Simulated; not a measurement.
# Al2O3 (R-3c): V_O, q = −1, part 2 of 2

One charge state (−1) of a vacancy in Al2O3 (R-3c), run in a cell of 80 host atoms with 1 O taken out.

Plane-wave PAW DFT, PBEsol and r2SCAN; relaxation and single points of a defect supercell at fixed charge in a uniform background.

So far: The starting structure; Relaxing the atoms, PBEsol.

## (3) Single point on the relaxed structure

Level of this step: plane-wave PAW DFT, PBEsol; single point of a charged defect supercell on the structure relaxed with PBEsol; PAW set soft_1.

The relaxed structure is kept and the sampling changed to a 2×2×2 shifted mesh. This run also reports how far each state near the gap is spread, and the spin density at the nuclei.

The sampling is now a 2×2×2 shifted mesh.

File qm1_M1.point/input.yaml:

```yaml
crystal:
  checkpoint: "../qm1_M1.relax.run"
  host: checkpoint
total_charge: -1
basis:
  ecutwfc: 420
  xc_grid: 2
hamiltonian:
  xc: pbesol
  pseudopotentials: { kind: paw, paw: { folder: soft_1 }, xc_functional: pbe }
kpoints:
  mp_grid: { grid: [2, 2, 2], shift: [0.5, 0.5, 0.5] }
magnetization:
  spin_polarized: true
  initial_magnetization: 1
  spin_locking: { lock_magnetization: hard }
scf:
  occupations: { method: fermi_dirac, width: 0.01 }
  max_iter: 100
output:
  forces: true
  eigenvalues: true
  charged_corrections:
    epsilon: [3.29, 3.29, 3.26]
    static_epsilon: [9.66, 9.66, 11.75]
    defect_position: [0.625, 0.277916, 0.472084]
  eigenstates: { localisation: true }
  populations: true
  efg: {}
checkpoint:
  read: "../qm1_M1.relax.run"
  write: "../qm1_M1.point.run"
  compress: false
  write_wavefunctions: false
  write_every: 100000
```

Started as:

```console
$ dft run input.yaml --threads 4 --pin off --max-ram 7536MiB --backend cpu --events-out ev --progress --plain --runs-dir out
```

Numbers of over 12 decimals in the logs are rounded to 6 here.

What it wrote:

```text
[...]
crystal.checkpoint: the structure is that of <dir>, a `relax` run, at its step 5: its result, under pbesol at a charge of -1 e; 79 atoms read, 0 with a starting moment; crystal.structure_sha256 for this input is
[...]
Crystal: 79 atoms, lattice volume = 684.717 Å³
Basis set: ecut = 420 eV, 13355 PW (Γ), exchange–correlation on 144×144×144 points (8 copies of the dense FFT grid, shifted against one another)
Bands: 269, of which v1, the nominal top of the filled ones, is band 190 counted from 1 (189 counted from 0)
Symmetry: 1 space group operations
[...]
k-points: 4 of 8 (time reversal used)
[...]
Stability of the state it starts from, as read at its close in the collinear treatment: not read negative (Ritz values of 1 − χ₀K, real part plus size of imaginary part, from 1.1 to 1.5, by its mixing steps under no symmetry); [...]
Starting moments: Σ|m| = 1 μB on 79 of 79 sites; this step starts from the density that it was given
[...]
iter 1 solved again at ethr=6.79e-5 eV; its pass at ethr=3.10e-3 eV (dr2=2.57e-1 eV) is discarded
[...]
SCF iter  10: F=-43251.835811 eV  HF=-43251.835811 eV  |F-HF|=8.00e-11  |Δ(HF+E_count)|=  3.49e-10  Δρ=1.40e-7 (↑1.40e-7 ↓1.31e-7)  dr2=3.62e-10  dr2_m=2.45e-11  M=1.000 μB ∫|m|=1.010 μB  ethr=2.15e-12  ⟨swp⟩=3.1  Hψ=3908  notcnv=0
SCF 1 converged in 10 iterations: F = -43251.835811 eV  dr2 = 3.62e-10
[...]
SCF converged after 10 iterations
[...]
Magnetization: 1.0000 μB (190.0000 up, 189.0000 down)
Absolute magnetization: 1.0093 μB (∫|ρ↑−ρ↓|, with the PAW one-centre terms)
[...]
Per-site moments (μB) at R_I (Å): [(0.00245806, 0.769069), (0.023338, 0.775885), (0.00302481, 0.766972), [... 76 left out ...]
Free energy (F): -43251.835811 eV
[...]
Internal energy: -43251.835810 eV  (E = F + TS)
E sigma→0 (E₀):  -43251.835811 eV
Entropy (-TS):   -0.000002 eV (-0.000 meV/atom)
Fermi energy:    14.058532 (↑ 14.367955, ↓ 12.040306) eV
[...]
--- Forces (eV/Å), atoms counted from 1 ---
  atom   1  Al     0.03660205    -0.04851917     0.17894267
  atom   2  Al     0.30625703    -0.04788873     0.36120113
  [... 13 atoms left out ...]
  atom  16  O     -0.01607849    -0.38977760     0.01660040
  [... 1 atom left out ...]
  atom  18  O     -0.08289517    -0.12614205    -0.43545827
  [... 22 atoms left out ...]
  atom  41  Al    -0.11100773    -0.29022650    -0.36166506
  [... 3 atoms left out ...]
  atom  45  O      0.07073205     0.03821797    -0.21134261
  [... 6 atoms left out ...]
  atom  52  Al    -0.21165723     0.18757980     0.48378787
  atom  53  Al    -0.05586849     0.27651588    -0.48330596
  [... 2 atoms left out ...]
  atom  56  O     -0.06827692    -0.04204441     0.21150623
  atom  57  O      0.15047338     0.00887842     0.43571430
  [... 21 atoms left out ...]
  atom  79  O      0.34605811    -0.18158093    -0.01679639
  max |Σ_I F_I| component: 4.98e-6 eV/Å
--- PAW observables at the nuclei: V_zz in 10²¹ V/m², potentials from the cell's mean, atoms counted from 1 ---
  [... 2 lines on atoms farther from the defect left out ...]
  atom   2  Al V_zz =    +0.938717   η = 0.3994   by run symmetry: allowed
            electrostatic potential = -1231.802323 V   contact ρ = 10084.720097 e/Å³   contact ρ_s (e/Å³): all electrons +2.123900, valence +2.170080
  [... 26 lines on atoms farther from the defect left out ...]
  atom  16  O  V_zz =    -4.102218   η = 0.3525   by run symmetry: allowed
[...]
atom  18  O  V_zz =    -4.019477   η = 0.7129   by run symmetry: allowed
[...]
atom  41  Al V_zz =    +0.936829   η = 0.3995   by run symmetry: allowed
[...]
atom  45  O  V_zz =    -3.808529   η = 0.4740   by run symmetry: allowed
[...]
atom  52  Al V_zz =    +0.668023   η = 0.7129   by run symmetry: allowed
[...]
atom  53  Al V_zz =    +0.668362   η = 0.7106   by run symmetry: allowed
[...]
atom  56  O  V_zz =    -3.809260   η = 0.4741   by run symmetry: allowed
[...]
atom  57  O  V_zz =    -4.019689   η = 0.7130   by run symmetry: allowed
[...]
atom  79  O  V_zz =    -4.101200   η = 0.3519   by run symmetry: allowed
[...]
F Makov-Payne    = n/a  (the rows are of the electrons' constant alone; dft place-levels tells what screens the charge)
[...]
--- Band table (eV; the first three rows and the last of 8) ---
[...]
[... further k-points left out ...]
--- Löwdin populations: 79 sites ---
  site symbol       q [e]    m [muB]
     0     Al      1.7665     0.0121
     1     Al      2.0619     0.1060
  [... 13 atoms left out ...]
    15      O      6.7799     0.0127
  [... 1 atom left out ...]
    17      O      6.7826     0.0182
  [... 22 atoms left out ...]
    40     Al      2.0617     0.1062
  [... 3 atoms left out ...]
    44      O      6.7794     0.0054
  [... 6 atoms left out ...]
    51     Al      1.9054     0.0473
    52     Al      1.9054     0.0471
  [... 2 atoms left out ...]
    55      O      6.7794     0.0053
    56      O      6.7826     0.0182
  [... 21 atoms left out ...]
    78      O      6.7799     0.0127
  spilling = 0.008069 (of n_electrons = 379.000000)
```

Elapsed: 2.4 min, on 4 threads of Arm Neoverse V1, shared host; peak memory 3.8 GiB.

The column dr2 measures how far the density is from self-consistency, as an energy; F and HF (Harris–Foulkes) agree once it is small.

Under PBEsol at a 2×2×2 shifted mesh the largest force component on this structure is 0.48 eV/Å, so it isn't at rest in these settings.

States next to the filling edge at the first k-point, on the run's own zero (eigenstates.tsv). The participation number counts the atoms that a state is spread over, of 79; bands count from 0.

```
spin  band  energy (eV)  occupation  participation  largest share on  share
down   183        7.141        1.00           37.1               O20   0.06
down   184        7.154        1.00           46.7                O7   0.04
down   185        7.155        1.00           34.9               O25   0.07
down   186        7.294        1.00           43.1               O20   0.04
down   187        7.344        1.00           40.6               O26   0.05
down   188       10.116        1.00            9.3               Al2   0.20
down   189       13.857        0.00           75.7              Al52   0.02
down   190       14.782        0.00           17.7              Al41   0.12
down   191       15.014        0.00           13.0               Al2   0.13
down   192       15.192        0.00           19.5               Al2   0.13
down   193       15.596        0.00           49.7              Al52   0.06
  up   184        7.142        1.00           38.3                O7   0.05
  up   185        7.143        1.00           37.8               O25   0.06
  up   186        7.282        1.00           43.5               O20   0.04
  up   187        7.332        1.00           40.8               O26   0.05
  up   188        9.915        1.00            9.4               Al2   0.20
  up   189       13.809        1.00           74.3               Al2   0.02
  up   190       14.573        0.00           14.0              Al41   0.15
  up   191       14.821        0.00           12.3               Al2   0.13
  up   192       15.050        0.00           23.2               Al2   0.11
  up   193       15.524        0.00           55.7              Al52   0.05
  up   194       16.270        0.00           63.8              Al12   0.02
```

Valence electrons by atom (Löwdin), nearest atoms first, with the excess over far atoms of the same element, which can also hold differences between inequivalent host sites (the log counts sites from 0):

```
atom  distance from the centre (Å)  electrons  excess
 Al2                          1.75      2.062   0.299
Al41                          1.76      2.062   0.299
Al52                          1.97      1.905   0.143
Al53                          1.98      1.905   0.143
 O16                          2.51      6.780   0.001
 O79                          2.51      6.780   0.001
 O18                          2.63      6.783   0.004
 O57                          2.64      6.783   0.004
```

The atoms' spheres hold 0.40 of the 1 μB, none over 0.03 μB.

Contact couplings A = (2/3) μ0 ge μB gN μN ρs / (2S h), for each element's most abundant magnetic isotope:

```
atom  isotope  distance from the centre (Å)  contact spin density (e/Å³)  A (MHz)
Al41     27Al                          1.76                         2.13    367.8
 Al2     27Al                          1.75                         2.12    366.9
Al52     27Al                          1.97                        0.783    135.2
Al53     27Al                          1.98                        0.779    134.6
Al14     27Al                          4.33                        0.487     84.1
Al13     27Al                          4.35                        0.486     84.0
Al70     27Al                          4.17                        0.485     83.7
Al32     27Al                          4.17                        0.484     83.7
 O18      17O                          2.63                        0.891    -80.0
 O57      17O                          2.64                        0.890    -79.9
```

## (4) Single point, r2SCAN

r2SCAN on the same structure is run to see how far the result rests on the functional, though not on the errors that semilocal functionals share; the sampling changes too, to one point at (¼, ¼, ¼), so differences hold both changes.

The sampling is now one point at (¼, ¼, ¼).

File qm1_M1.r2scan/input.yaml:

```yaml
crystal:
  checkpoint: "../qm1_M1.relax.run"
  host: checkpoint
total_charge: -1
basis:
  ecutwfc: 500
  xc_grid: 2
hamiltonian:
  xc: r2scan
  pseudopotentials: { kind: paw, paw: { folder: soft_1 } }
kpoints:
  mp_grid: { grid: [1, 1, 1], shift: [0.25, 0.25, 0.25] }
magnetization:
  spin_polarized: true
  initial_magnetization: 1
  spin_locking: { lock_magnetization: hard }
scf:
  occupations: { method: fermi_dirac, width: 0.01 }
  max_iter: 100
output:
  forces: true
  eigenvalues: true
  charged_corrections:
    epsilon: [3.29, 3.29, 3.26]
    static_epsilon: [9.66, 9.66, 11.75]
    defect_position: [0.625, 0.277916, 0.472084]
checkpoint:
  write: "../qm1_M1.r2scan.run"
  compress: false
  write_wavefunctions: false
  write_every: 100000
```

What it wrote:

```text
[...]
Warning: This run holds its total moment fixed (magnetization.spin_locking.lock_magnetization: hard) and mixes its density by anderson or broyden (scf.mixing.algorithm, typed or taken by auto). [...]
[...]
Crystal: 79 atoms, lattice volume = 684.717 Å³
Basis set: ecut = 500 eV, 17407 PW (Γ), exchange–correlation on 150×150×150 points (8 copies of the dense FFT grid, shifted against one another)
Bands: 269, of which v1, the nominal top of the filled ones, is band 190 counted from 1 (189 counted from 0)
Symmetry: 1 space group operations
[...]
k-points: 1
[...]
Starting moments: Σ|m| = 1 μB on 79 of 79 sites
[...]
E sigma→0 (E₀):  -44137.180585 eV
Fermi energy:    14.489169 (↑ 14.658981, ↓ 12.238025) eV
[...]
--- Forces (eV/Å), atoms counted from 1 ---
  atom   1  Al     0.05055042    -0.06845242     0.13695267
  atom   2  Al     0.20607499    -0.10248254    -0.08357001
  [... 13 atoms left out ...]
  atom  16  O     -0.01872728    -0.18158419     0.02843961
  [... 1 atom left out ...]
  atom  18  O     -0.15700730    -0.27395035    -0.36699047
  [... 22 atoms left out ...]
  atom  41  Al    -0.01342089    -0.23105225     0.08345554
  [... 3 atoms left out ...]
  atom  45  O      0.11896326     0.04119592    -0.11755766
  [... 6 atoms left out ...]
  atom  52  Al    -0.24921131     0.19741139     0.10977411
  atom  53  Al    -0.04525118     0.31422705    -0.10915547
  [... 2 atoms left out ...]
  atom  56  O     -0.09474209    -0.08228046     0.11765215
  atom  57  O      0.31519356    -0.00087329     0.36710173
  [... 21 atoms left out ...]
  atom  79  O      0.16709653    -0.07552711    -0.02847311
  max |Σ_I F_I| component: 1.54e-3 eV/Å
[...]
--- Band table (eV) ---
[...]
[key lines of the parts left out:]
SCF converged after 16 iterations
Magnetization: 1.0000 μB (190.0000 up, 189.0000 down)
Free energy (F): -44137.180585 eV
```

Run time: 74 s. Hardware: 4 threads; peak memory 2.7 GiB; 4.8 min of CPU time.

Under r2SCAN at one point at (¼, ¼, ¼) the largest force component on this structure is 0.37 eV/Å, so it isn't at rest in these settings. Filled and empty levels lie 0.15 eV apart, against 0.07 eV under PBEsol at the same k-points.

The atoms' spheres hold 0.41 of the 1 μB, none over 0.02 μB.

From the caveats of place-levels on the PBEsol run of this state at a 2×2×2 shifted mesh, each cut to its opening words:

- charge −1 (1 μB): it parts from the run at its places by a charge that spreads by about 2.3 Å along one vector (1.4 Å or more is wide), by its potential at epsilon [3.29, 3.29, [...]
- charge −1 (1 μB): a band-filling correction moves a carrier to the host's band edge, which changes its energy by -0.881 eV
- charge −1 (1 μB): the host's ions (past the first shell or, of a walk that freed a part, those that it held) aren't shown at rest: they stand up to 0.027 Å off their sites, 0.08 [...]
- charge −1 (1 μB): its moments are held at its close (magnetization.spin_locking), by a field of 0.202 eV a Bohr magneton, and its energy and levels are of the state that this [...]

## (5) Outcome

```
charge                                                                 : −1
total moment                                                           : 1.00 μB, locked in the input
energy gained in the first finished relaxation of this state as set up : 1.81 eV, from the randomly displaced start
largest displacement from the ideal sites (PBEsol)                     : 0.11 Å
atoms nearest to the centre (PBEsol)                                   : Al 1.75, Al 1.76, Al 1.97, Al 1.98, O 2.51, O 2.51 Å
states at the filling edge                                             : highest filled above lowest empty
```

**Reading.** At charge −1 the cell relaxes by 1.81 eV from its start (a figure that depends in part on that start) in its first finished relaxation; after the last one (PBEsol) atoms stand up to 0.11 Å from the ideal sites. place-levels (PBEsol) holds charge −1 at 1 μB, and puts (0/−1) at 6.04 eV (with band filling) above the valence top, with a gap of 6.04 eV. The energy fell by 1.808 eV from the randomly displaced start; against the sites as typed, Al2 ends farthest off, by 0.11 Å, once the mean shift is taken out. Under PBEsol at a 2×2×2 shifted mesh the largest force component on this structure is 0.48 eV/Å, so it isn't at rest in these settings. Against a neutral run at the same places, place-levels reads the difference in charge as wide (2.28 Å where it is widest against the cell, wide from 1.36 Å); the carrier so read can be that of either run. Under PBEsol at a 2×2×2 shifted mesh, the highest filled level lies above the lowest empty one, over k-points or spin channels, under a smearing of 0.01 eV. Under PBEsol at a 2×2×2 shifted mesh, the place-levels run that reads this state adds a band-filling term of -0.88 eV, which it does where it finds carriers beyond a band edge of the host. Under PBEsol the spin or a carrier reads as spread out; as far as it is, those hyperfine couplings shrink as the cell grows and aren't those of a centre alone. Under r2SCAN at one point at (¼, ¼, ¼), the place-levels run that reads this state adds a band-filling term of -0.46 eV, which it does where it finds carriers beyond a band edge of the host. Limits: PBEsol makes the gap too small and tends to spread out bound carriers; force components of up to 0.48 eV/Å remain in a run at the final settings.

[Logs are printed without paths, hosts, clocks, repeated set-up lines and the standing remarks that a program may print on its own settings, such as how far it seeks lower states.]

[Hosts, paths, dates, database ids (printed as entryN), source tags and the programs' standing remarks are cut or masked in the printed files.]

[A defect's name tells the site on which it was built; relaxed atoms can leave that site.]

[For some hosts the program warned that the k-mesh of the response run may be too coarse for force constants and the static dielectric constant; such warnings are not shown here.]
